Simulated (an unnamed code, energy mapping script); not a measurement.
# KTiS2: energy mapping under PBE+U (3 eV)

How strongly do the moments of KTiS2 couple under PBE+U (3 eV)? The plan is to run several orders and fit a Heisenberg model.

Method: PBE with U = 3 eV on Ti d, ortho-atomic projectors; plane waves, U on orthogonalised atomic orbitals unless named otherwise, collinear spin, no spin–orbit coupling, in the unnamed code.

## (1) The starting structure

Symmetry: R3m, No. 160, trigonal system. The conventional cell has a = 3.650 Å, b = 3.650 Å, c = 22.115 Å, α = 90.00°, β = 90.00°, γ = 120.00°. Nearest to K lie 6 S at 3.10 to 3.15 Å. Nearest to Ti lie 6 S at 2.51 to 2.52 Å. Nearest to S lie 3 Ti at 2.51 Å and 3 K at 3.10 Å. S has 3 Ti at 2.52 Å and 3 K at 3.15 Å nearest. Farther neighbours and most contacts between anions are not listed.

The cell comes from a database of computed structures, and need not be the one that the compound takes in experiment.

A Hubbard U penalises fractional filling of the shell. It raises the cost of virtual hops to the neighbours, so couplings that rest on such hops usually weaken.

## (2) Probe run

One run in the crystal's own cell, under PBE with U = 2.7 eV on Ti d, ortho-atomic projectors, shows which elements keep a moment. Transition or f elements with 0.3 μB or more enter the spin model; moments induced on other atoms do not.

Input file input.yaml:

```yaml
crystal:
  lattice:
    - [1.825032222, 1.053682845, 7.37177871]
    - [-1.825032222, 1.053682845, 7.37177871]
    - [0.0, -2.107365689, 7.37177871]
  atoms:
    - { symbol: K, position: [0.818331, 0.818331, 0.818331] }
    - { symbol: Ti, position: [0.986801, 0.986801, 0.986801], spin: 1.0 }
    - { symbol: S, position: [0.382188, 0.382188, 0.382188] }
    - { symbol: S, position: [0.590679, 0.590679, 0.590679] }
magnetization:
  spin_polarized: true
kpoints:
  mp_grid: { grid: [8, 8, 8] }
hamiltonian:
  xc: pbe
  hubbard:
    sites: [{ species: Ti, l: d, u_eff: 2.7 }]
    projectors: ortho-atomic
scf:
  occupations: { method: fermi_dirac, width: 0.05 }
output:
  eigenvalues: true
```

Started as:

```bash
$ dft run input.yaml --threads 4 --pin off --max-ram 8192MiB --backend cpu --events-out ev --progress --plain --runs-dir out
```

Numbers of over 12 decimals in the logs are rounded to 6 here.

The program printed:

```text
basis.fft_grid_basis auto: the FFT boxes are laid along the combinations [[1, 0, -1], [0, 1, -1], [0, 0, 1]] of the cell's own vectors, 3.650, 3.650 and 7.667 Å long. The dense box has 25×25×54 points. Along the cell's own vectors, as sized, it would have 54×54×54, 4.67 times as many. Of the 6 symmetry operations that the crystal satisfies within crystal.symmetry.tolerance (time reversal apart; of a slab, those that  [...]
Engine: dft, aarch64-unknown-linux-gnu
Pseudopotentials: kind: paw
Pseudopotential: K, paw, valence charge 9, recommended cutoff 420 eV (normal), K.paw
Pseudopotential: Ti, paw, valence charge 12, recommended cutoff 420 eV (normal), Ti.paw
Pseudopotential: S, paw, valence charge 6, recommended cutoff 420 eV (normal), S.paw
Functional definition: PBE
  parameter kappa = 0.804
  parameter beta = 0.066725
  exchange = pbe_x(kappa = kappa, mu = beta*pi^2/3)
  correlation = pbe_c(beta = beta)
Crystal: 4 atoms, lattice volume = 85.056 Å³
Basis set: ecut = 420 eV, 1651 PW (Γ), FFT grids on a1−a3, a2−a3, a3
Bands: 21, of which v1, the nominal top of the filled ones, is band 17 counted from 1 (16 counted from 0)
Symmetry: 6 space group operations
Space group: R3m (ITA 160), of the structure as read, at distance tolerance 4.4e-5 Å
Magnetic group: BNS 160.65 (UNI 1295), of the structure as read, at distance tolerance 4.4e-5 Å
k-points: 65 of 512 (time reversal used)
Non-local potential: K, projectors of the file, l = 0: 3, l = 1: 2, l = 2: 2
Non-local potential: Ti, projectors of the file, l = 0: 3, l = 1: 2, l = 2: 3, l = 3: 1
Non-local potential: S, projectors of the file, l = 0: 2, l = 1: 2, l = 2: 2
PAW form: soft (Blöchl's): semilocal exchange-correlation on the pseudo side does not see the compensation charge
PAW one-centre angular grid: K, 110 points (default); XC on 64 Gauss nodes
PAW one-centre angular grid: Ti, 590 points (default); XC on 64 Gauss nodes
PAW one-centre angular grid: S, 110 points (default); XC on 64 Gauss nodes
Initial density: superposition of atomic densities (chi_scale 0.1, normalization cell, long waves kept (reshape's long-wave potential 0.26 eV rms))
Starting moments: Σ|m| = 1 μB on 1 of 4 sites
Initial wavefunctions: pseudopotential atomic-orbital guess
Functional: x = pbe(κ = 0.804, μ = 0.219515), c = pbe(β = 0.066725)
SCF iter   1: F=—  HF=-5846.394366 eV  |F-HF|=—  |Δ(HF+E_count)|=         —  Δρ=5.41e-2 (↑5.41e-2 ↓2.35e-2)  dr2=1.74e1  dr2_m=3.48e-1  M=0.458 μB ∫|m|=0.586 μB  β_m=0.30  ethr=3.10e-3  ⟨swp⟩=7.2  Hψ=15258  notcnv=0
preconditioner: auto → Kerker (q_TF=auto, 2.330 Å⁻¹)  [metal: Δε(μ)=0.004 eV  Ē_g=11.091 eV  σ=0.050 eV  W_gap=0.02  n_scr=22 (ndim 8)  ℏωp=19.3 eV  f_vac=0.000  D(μ)=2.09/eV (n_scr^D=16)]
[...]
iter 18 did not close the SCF: its close was put off for a magnetic moment that had not settled (scf_convergence_deferred on its scf_iter line)
SCF iter  18: F=-5844.910570 eV  HF=-5844.910570 eV  |F-HF|=5.09e-10  |Δ(HF+E_count)|=   6.25e-8  Δρ=2.95e-6 (↑2.95e-6 ↓2.44e-6)  dr2=3.26e-8  dr2_m=2.82e-9  M=1.000 μB ∫|m|=1.147 μB  β_m=0.98  ethr=3.03e-10  ⟨swp⟩=1.9  Hψ=8122  notcnv=0
SCF iter  19: F=-5844.910570 eV  HF=-5844.910570 eV  |F-HF|=2.08e-9  |Δ(HF+E_count)|=   1.47e-8  Δρ=9.15e-7 (↑9.15e-7 ↓6.90e-7)  dr2=1.77e-9  dr2_m=2.51e-10  M=1.000 μB ∫|m|=1.147 μB  ethr=9.89e-11  ⟨swp⟩=1.0  Hψ=7468  notcnv=0
SCF 1 converged in 19 iterations: F = -5844.910570 eV  dr2 = 1.77e-9
[...]
Symmetry: 2 space group operations
k-points: 150 of 512 (time reversal used)
[...]
Starting moments: Σ|m| = 1 μB on 1 of 4 sites; this step starts from the density that it was given
[...]
spin=Collinear: Resta preconditioning applied to the charge; magnetization (m = ρ↑ − ρ↓) channel mixes plain (no charge-response kernel on spin).
[...]
an SCF along what the orbitals of the run's state read of its open shells (or to have them read: on a GPU, or by another smearing), with 4 of the crystal's symmetry operations given up (150 k-points in place of 65), reached no lower state that the run goes on to. This is no proof of a minimum
SCF converged after 19 iterations
Magnetization: 1.0000 μB (17.0000 up, 16.0000 down)
Absolute magnetization: 1.1465 μB (∫|ρ↑−ρ↓|, with the PAW one-centre terms)
Spin contamination: 0.0079 ħ² per cell (⟨S²⟩ above its minimum at these occupations)
Per-site moments (μB) at R_I (Å): [(0.00403013, 1.278788), (0.824095, 1.037362), (-0.020367, 1.037362), (-0.024034, 1.041036)]
Free energy (F): -5844.910570 eV
Harris-Foulkes:  -5844.910570 eV  (|F-HF|=2.08e-9)
Internal energy: -5844.910569 eV  (E = F + TS)
E sigma→0 (E₀):  -5844.910569 eV
Entropy (-TS):   -0.000000 eV (-0.000 meV/atom)
Fermi energy:    8.354157 eV
--- Per-component energies (eV) ---
  E_band       = -290.672019
  E_kinetic    = 742.505987
  E_local      = -1998.847143  (includes V_loc(G=0)·N_el)
  E_nonlocal   = 77.352868
  E_hartree    = 780.977979
  E_xc         = -429.415675
  E_vxc        = -465.050832  (∫ρ·V_xc dr)
  E_hubbard    = 1.704986  (on-site DFT+U / exact-exchange correction)
  E_vhub       = -0.033881  (the Hubbard potential's part of the band-sum identity)
  E_paw        = -3029.669962  (= ΣΔE_a)
  E_vpaw       = -208.554661  (= ΣTr[D̂ρ^β])
  E_aug_tail   = 0.000116  (compensation charges beyond the density's cutoff)
  E_ewald      = -1989.519726
  E_smearing   = -0.000000  (= −TS)
  E_closure    = 0.000000  (closes the sum)
  Σ components = -5844.910570   (vs F -5844.910570, Δ=0.00e0)
--- Band table (eV; the first three rows and the last of 130) ---
  k-point 0 ↑: bands = [... 13 lower, 6.3733, 7.0664, 7.0664, 7.0854, 9.1041, 9.1041, 10.5258, 10.8723]
  k-point 1 ↑: bands = [... 13 lower, 6.0673, 6.4941, 6.7830, 7.3149, 9.1759, 9.3398, 10.4739, 10.7607]
  k-point 2 ↑: bands = [... 13 lower, 5.1076, 6.2733, 6.2845, 7.3317, 9.2070, 9.5545, 10.4032, 10.8029]
  k-point 64 ↓: bands = [... 13 lower, 5.4366, 7.0446, 7.0446, 9.6143, 9.6143, 10.8976, 11.0859, 11.1727]
Occupation matrices written to <dir>
```

It took 34 s on 4 threads of Arm Neoverse V2, shared host; peak memory 1.4 GiB.

The column dr2 measures how far the density is from self-consistency, as an energy; F and HF (Harris–Foulkes) agree once it is small.

Spin moment in the sphere by atom:

```csv
atom,spin moment in the sphere (μB)
K1,0.004
Ti2,0.824
S3,-0.020
S4,-0.024
```

The run ends ferromagnetic; Ti carries the moments.

## (3) Seed run in the crystal's own cell

A corrected shell can settle in several orbital fillings. One parallel run, with an occupation width a fifth wider than the orders use, therefore is to supply the occupation matrices. All orders start from them.

input.yaml: that of step 2 with these lines changed.

```diff
@@ -17,6 +17,6 @@
   hubbard:
-    sites: [{ species: Ti, l: d, u_eff: 2.7 }]
+    sites: [{ species: Ti, l: d, u_eff: 3.0 }]
     projectors: ortho-atomic
 scf:
-  occupations: { method: fermi_dirac, width: 0.05 }
+  occupations: { method: fermi_dirac, width: 0.06 }
 output:
```

The program printed:

```text
[...]
Crystal: 4 atoms, lattice volume = 85.056 Å³
Basis set: ecut = 420 eV, 1651 PW (Γ), FFT grids on a1−a3, a2−a3, a3
Bands: 21, of which v1, the nominal top of the filled ones, is band 17 counted from 1 (16 counted from 0)
Symmetry: 6 space group operations
[...]
k-points: 65 of 512 (time reversal used)
[...]
Starting moments: Σ|m| = 1 μB on 1 of 4 sites
[...]
SCF iter   1: F=—  HF=-5846.197958 eV  |F-HF|=—  |Δ(HF+E_count)|=         —  Δρ=5.53e-2 (↑5.53e-2 ↓2.39e-2)  dr2=1.83e1  dr2_m=3.59e-1  M=0.438 μB ∫|m|=0.576 μB  β_m=0.30  ethr=3.10e-3  ⟨swp⟩=7.1  Hψ=15176  notcnv=0
[...]
SCF iter  19: F=-5844.722940 eV  HF=-5844.722940 eV  |F-HF|=1.10e-9  |Δ(HF+E_count)|=   8.58e-9  Δρ=7.91e-7 (↑7.91e-7 ↓5.18e-7)  dr2=9.99e-10  dr2_m=1.92e-10  M=1.000 μB ∫|m|=1.150 μB  ethr=6.45e-11  ⟨swp⟩=1.0  Hψ=7423  notcnv=0
SCF 1 converged in 19 iterations: F = -5844.722940 eV  dr2 = 9.99e-10
[...]
Symmetry: 2 space group operations
k-points: 150 of 512 (time reversal used)
[...]
SCF converged after 19 iterations
Magnetization: 1.0000 μB (17.0000 up, 16.0000 down)
Absolute magnetization: 1.1495 μB (∫|ρ↑−ρ↓|, with the PAW one-centre terms)
[...]
Per-site moments (μB) at R_I (Å): [(0.00362801, 1.278788), (0.830415, 1.037362), (-0.021244, 1.037362), (-0.024865, 1.041036)]
Free energy (F): -5844.722940 eV
[...]
Internal energy: -5844.722939 eV  (E = F + TS)
E sigma→0 (E₀):  -5844.722940 eV
Entropy (-TS):   -0.000000 eV (-0.000 meV/atom)
Fermi energy:    8.332619 eV
[...]
--- Band table (eV; the first three rows and the last of 130) ---
  k-point 0 ↑: bands = [... 13 lower, 6.3826, 6.9478, 7.0748, 7.0748, 9.2005, 9.2005, 10.5289, 10.8829]
  k-point 1 ↑: bands = [... 13 lower, 6.0517, 6.5013, 6.7971, 7.2059, 9.2651, 9.4308, 10.4840, 10.7713]
  k-point 2 ↑: bands = [... 13 lower, 5.1213, 6.2794, 6.3010, 7.2135, 9.2831, 9.6336, 10.4128, 10.8231]
  k-point 64 ↓: bands = [... 13 lower, 5.4440, 7.0523, 7.0523, 9.7034, 9.7034, 10.9470, 11.1373, 11.1981]
Occupation matrices written to <dir>
```

Elapsed: 34 s, on 4 threads; peak memory 1.4 GiB.

Numbers from this step:

```
final state                       : ferromagnetic
electrons in the corrected shells : 2.534 e
largest moment                    : 0.83 μB
```

## (4) Order 1: parallel, cell A of 8 atoms

The parallel order is the zero of energy for this cell and mesh.

Input file input.yaml:

```yaml
crystal:
  lattice:
    - [-3.650064444, 0.0, 0.0]
    - [0.0, 6.322097068, 0.0]
    - [1.825032222, -1.053682845, -7.37177871]
  atoms:
    - { symbol: K, position: [0.7725035, 0.5908345, 0.545007] }
    - { symbol: K, position: [0.2725035, 0.0908345, 0.545007] }
    - { symbol: Ti, position: [0.5197985, 0.5065995, 0.039597], spin: 1.0 }
    - { symbol: Ti, position: [0.0197985, 0.0065995, 0.039597], spin: 1.0 }
    - { symbol: S, position: [0.426718, 0.808906, 0.853436] }
    - { symbol: S, position: [0.926718, 0.308906, 0.853436] }
    - { symbol: S, position: [0.1139815, 0.7046605, 0.227963] }
    - { symbol: S, position: [0.6139815, 0.2046605, 0.227963] }
magnetization:
  spin_polarized: true
kpoints:
  mp_grid: { grid: [7, 4, 7] }
hamiltonian:
  xc: pbe
  hubbard:
    sites:
      - { species: Ti, l: d, u_eff: 3.0 }
      - { site: 2, l: d, u_eff: 3.0, starting_ns: [{ spin: up, occupation_matrix: ti2_major }, { spin: down, occupation_matrix: ti2_minor }] }
      - { site: 3, l: d, u_eff: 3.0, starting_ns: [{ spin: up, occupation_matrix: ti2_major }, { spin: down, occupation_matrix: ti2_minor }] }
    projectors: ortho-atomic
    occupation_matrices:
      ti2_major:
        matrix:
          - [0.962, 0.0, 0.0, 0.0, 0.0]
          - [0.0, 0.232, 0.0, 0.0, 0.099]
          - [0.0, 0.0, 0.232, 0.099, 0.0]
          - [0.0, 0.0, 0.099, 0.18, 0.0]
          - [0.0, 0.099, 0.0, 0.0, 0.18]
      ti2_minor:
        matrix:
          - [0.058, 0.0, 0.0, 0.0, 0.0]
          - [0.0, 0.193, 0.0, 0.0, 0.091]
          - [0.0, 0.0, 0.193, 0.091, 0.0]
          - [0.0, 0.0, 0.091, 0.152, 0.0]
          - [0.0, 0.091, 0.0, 0.0, 0.152]
scf:
  occupations: { method: fermi_dirac, width: 0.05 }
output:
  eigenvalues: true
  write_density: true
  write_potential: true
  elf: true
  volumetric_format: npy
```

The program printed:

```text
[...]
Crystal: 8 atoms, lattice volume = 170.112 Å³
Basis set: ecut = 420 eV, 3331 PW (Γ)
Bands: 42, of which v1, the nominal top of the filled ones, is band 33 counted from 1 (32 counted from 0)
Symmetry: 4 space group operations
[...]
k-points: 60 of 196 (time reversal used)
[...]
Starting moments: Σ|m| = 2 μB on 2 of 8 sites
[...]
SCF iter   1: F=—  HF=-11692.292655 eV  |F-HF|=—  |Δ(HF+E_count)|=         —  Δρ=3.94e-2 (↑3.94e-2 ↓2.22e-2)  dr2=1.67e1  dr2_m=3.75e-1  M=1.980 μB ∫|m|=2.088 μB  β_m=0.30  ethr=3.10e-3  ⟨swp⟩=8.5  Hψ=24973  notcnv=0
[...]
SCF iter  15: F=—  HF=-11689.445808 eV  |F-HF|=—  |Δ(HF+E_count)|=   2.95e-5  Δρ=3.75e-5 (↑3.75e-5 ↓3.70e-5)  dr2=5.28e-8  dr2_m=2.15e-6  M=2.000 μB ∫|m|=2.305 μB  β_m=0.30  ethr=1.52e-10  ⟨swp⟩=6.2  Hψ=21011  notcnv=0
[...]
spin-set hold released at iteration 15 (site moments' squared step at or under half its running peak, from the soft ceiling on): the magnetisation degrees of freedom join the quasi-Newton model from the next iteration; the mixer history was flushed
SCF iter  16: F=—  HF=-11689.445823 eV  |F-HF|=—  |Δ(HF+E_count)|=   1.59e-5  Δρ=3.29e-5 (↑3.29e-5 ↓3.06e-5)  dr2=4.57e-8  dr2_m=1.55e-6  M=2.000 μB ∫|m|=2.304 μB  β_m=0.65  ethr=8.00e-11  ⟨swp⟩=4.5  Hψ=17092  notcnv=0
[...]
SCF iter  20: F=-11689.445843 eV  HF=-11689.445843 eV  |F-HF|=6.58e-10  |Δ(HF+E_count)|=   1.36e-8  Δρ=1.53e-6 (↑1.53e-6 ↓7.02e-7)  dr2=5.23e-9  dr2_m=9.21e-10  M=2.000 μB ∫|m|=2.301 μB  ethr=3.32e-11  ⟨swp⟩=1.0  Hψ=14317  notcnv=0
SCF 1 converged in 20 iterations: F = -11689.445843 eV  dr2 = 5.23e-9
[...]
SCF converged after 20 iterations
Magnetization: 2.0000 μB (34.0000 up, 32.0000 down)
Absolute magnetization: 2.2990 μB (∫|ρ↑−ρ↓|, with the PAW one-centre terms)
[...]
Per-site moments (μB) at R_I (Å): [(0.00362765, 1.278788), (0.00362765, 1.278788), (0.830415, 1.037362), (0.830415, 1.037362), (-0.021241, 1.037362), (-0.021241, 1.037362), (-0.024862, 1.041036), (-0.024862, 1.041036)]
Free energy (F): -11689.445843 eV
[...]
Internal energy: -11689.445843 eV  (E = F + TS)
E sigma→0 (E₀):  -11689.445843 eV
Entropy (-TS):   -0.000000 eV (-0.000 meV/atom)
Fermi energy:    8.341830 eV
[...]
--- Specified on-site occupations, and those of the state reported ---
  electrons in the specified blocks: 5.0680 specified, 5.0676 found
  site 2 (l=d) ↓: largest change of an orbital's occupation 0.0007; electrons 0.7480 specified, 0.7486 found; spectral distance 0.0010
[...]
site 2 (l=d) ↑: largest change of an orbital's occupation 0.0005; electrons 1.7860 specified, 1.7852 found; spectral distance 0.0006
[...]
--- Band table (eV; the first three rows and the last of 120) ---
  k-point 0 ↑: bands = [... 29 lower, 6.3826, 6.8587, 6.9477, 7.0748, 7.0748, 9.2005, 9.2005, 9.3371, ... 5 higher]
  k-point 1 ↑: bands = [... 29 lower, 6.1509, 6.8436, 7.0767, 7.0768, 7.0773, 9.1990, 9.1990, 9.3219, ... 5 higher]
  k-point 2 ↑: bands = [... 29 lower, 5.7989, 6.8098, 7.0810, 7.0811, 7.2313, 9.1956, 9.1956, 9.2894, ... 5 higher]
  k-point 59 ↓: bands = [... 29 lower, 5.5405, 5.7828, 5.8074, 9.3326, 9.3878, 10.2306, 10.2368, 10.9362, ... 5 higher]
Occupation matrices written to <dir>
```

Run time: 51 s. Hardware: 4 threads; peak memory 0.97 GiB; 3.3 min of CPU time.

Spin moment in the sphere by atom:

```csv
atom,spin moment in the sphere (μB)
K1,0.004
K2,0.004
Ti3,0.830
Ti4,0.830
S5,-0.021
S6,-0.021
S7,-0.025
S8,-0.025
```

The run ends ferromagnetic.

Spin density in the ab plane at fractional z = 0.040, with atoms of Ti within 0.2 Å of it.

Ten even steps from '_' (0.00 e/Å³) to '@' (0.78 e/Å³), each cell a mean:
```
**++--..______________..::==
----::..________________..::
......____________________..
____________________________
____________________________
____________________________
____________________________
____________________________
____________......__________
__________..------::..______
________..::++##++--..______
________..--**@@##--..______
________..::==**++--..______
__________..::----::..______
____________........________
____________________________
____________________________
____________________________
____________________________
____________________________
......____________________..
----::..________________..::
##++--..______________..::==
@@##==..______________..--**
```
Columns run along a (3.7 Å), rows up along b (6.3 Å). Atoms in or near the plane, at fractional coordinates: Ti at (0.52, 0.51), Ti at (0.02, 0.01).

ELF in the ab plane at fractional z = 0.040, with atoms of Ti within 0.2 Å of it. It is the smooth field of the valence electrons, not physical close to the nuclei.

Values, 24 rows by 14 columns, each cell a mean:
```
0.33 0.47 0.66 0.44 0.14 0.13 0.20 0.23 0.22 0.15 0.10 0.34 0.64 0.56
0.65 0.66 0.57 0.25 0.12 0.20 0.30 0.33 0.31 0.23 0.12 0.19 0.48 0.64
0.47 0.42 0.25 0.11 0.15 0.28 0.38 0.41 0.39 0.31 0.18 0.11 0.20 0.36
0.11 0.11 0.09 0.12 0.20 0.32 0.40 0.43 0.41 0.34 0.23 0.13 0.09 0.10
0.18 0.18 0.16 0.16 0.21 0.29 0.37 0.41 0.39 0.31 0.23 0.16 0.15 0.17
0.32 0.30 0.25 0.20 0.19 0.24 0.30 0.33 0.31 0.25 0.20 0.18 0.22 0.28
0.41 0.39 0.32 0.23 0.17 0.15 0.16 0.17 0.16 0.15 0.15 0.20 0.29 0.37
0.42 0.41 0.34 0.22 0.13 0.10 0.12 0.14 0.13 0.10 0.11 0.19 0.30 0.39
0.40 0.39 0.32 0.18 0.11 0.18 0.37 0.45 0.40 0.24 0.11 0.14 0.27 0.37
0.31 0.29 0.22 0.12 0.20 0.52 0.67 0.65 0.66 0.59 0.30 0.11 0.18 0.27
0.22 0.20 0.15 0.11 0.34 0.65 0.51 0.29 0.43 0.65 0.48 0.13 0.12 0.19
0.18 0.17 0.12 0.12 0.40 0.65 0.34 0.05 0.23 0.62 0.54 0.15 0.10 0.15
0.23 0.22 0.15 0.11 0.33 0.64 0.54 0.34 0.48 0.65 0.46 0.13 0.13 0.20
0.33 0.31 0.23 0.12 0.19 0.48 0.65 0.65 0.65 0.55 0.27 0.12 0.20 0.29
0.41 0.39 0.32 0.17 0.11 0.19 0.38 0.46 0.41 0.24 0.12 0.15 0.28 0.37
0.43 0.42 0.35 0.22 0.13 0.09 0.10 0.11 0.11 0.09 0.12 0.21 0.32 0.40
0.41 0.39 0.32 0.22 0.16 0.15 0.17 0.18 0.18 0.16 0.16 0.21 0.29 0.37
0.33 0.31 0.25 0.19 0.18 0.22 0.29 0.32 0.30 0.25 0.20 0.20 0.24 0.30
0.17 0.16 0.15 0.15 0.20 0.28 0.37 0.40 0.39 0.32 0.23 0.17 0.15 0.16
0.14 0.13 0.10 0.11 0.18 0.30 0.39 0.42 0.41 0.34 0.23 0.13 0.10 0.12
0.46 0.41 0.24 0.11 0.14 0.27 0.37 0.40 0.39 0.31 0.19 0.11 0.19 0.36
0.65 0.66 0.60 0.28 0.12 0.18 0.28 0.31 0.29 0.22 0.12 0.21 0.52 0.67
0.28 0.43 0.65 0.45 0.15 0.12 0.19 0.22 0.21 0.14 0.10 0.36 0.65 0.53
0.04 0.22 0.61 0.52 0.17 0.11 0.16 0.18 0.17 0.12 0.10 0.42 0.65 0.37
```
Columns run along a (3.7 Å), rows up along b (6.3 Å). Atoms in or near the plane, at fractional coordinates: Ti at (0.52, 0.51), Ti at (0.02, 0.01).

(Continued in part 2 of 3.)

[Logs and program files are shortened in this print: banners, set-up blocks, solver, clock and traceback lines can be left out without a mark of their own.]

[Logs are printed without paths, hosts, clocks, repeated set-up lines and the standing remarks that a program may print on its own settings, such as how far it seeks lower states.]

[Hosts, paths, dates, database ids (printed as entryN), source tags and the programs' standing remarks are cut or masked in the printed files.]

[Where a cell is said to come from a database of computed structures, the database is the Materials Project.]
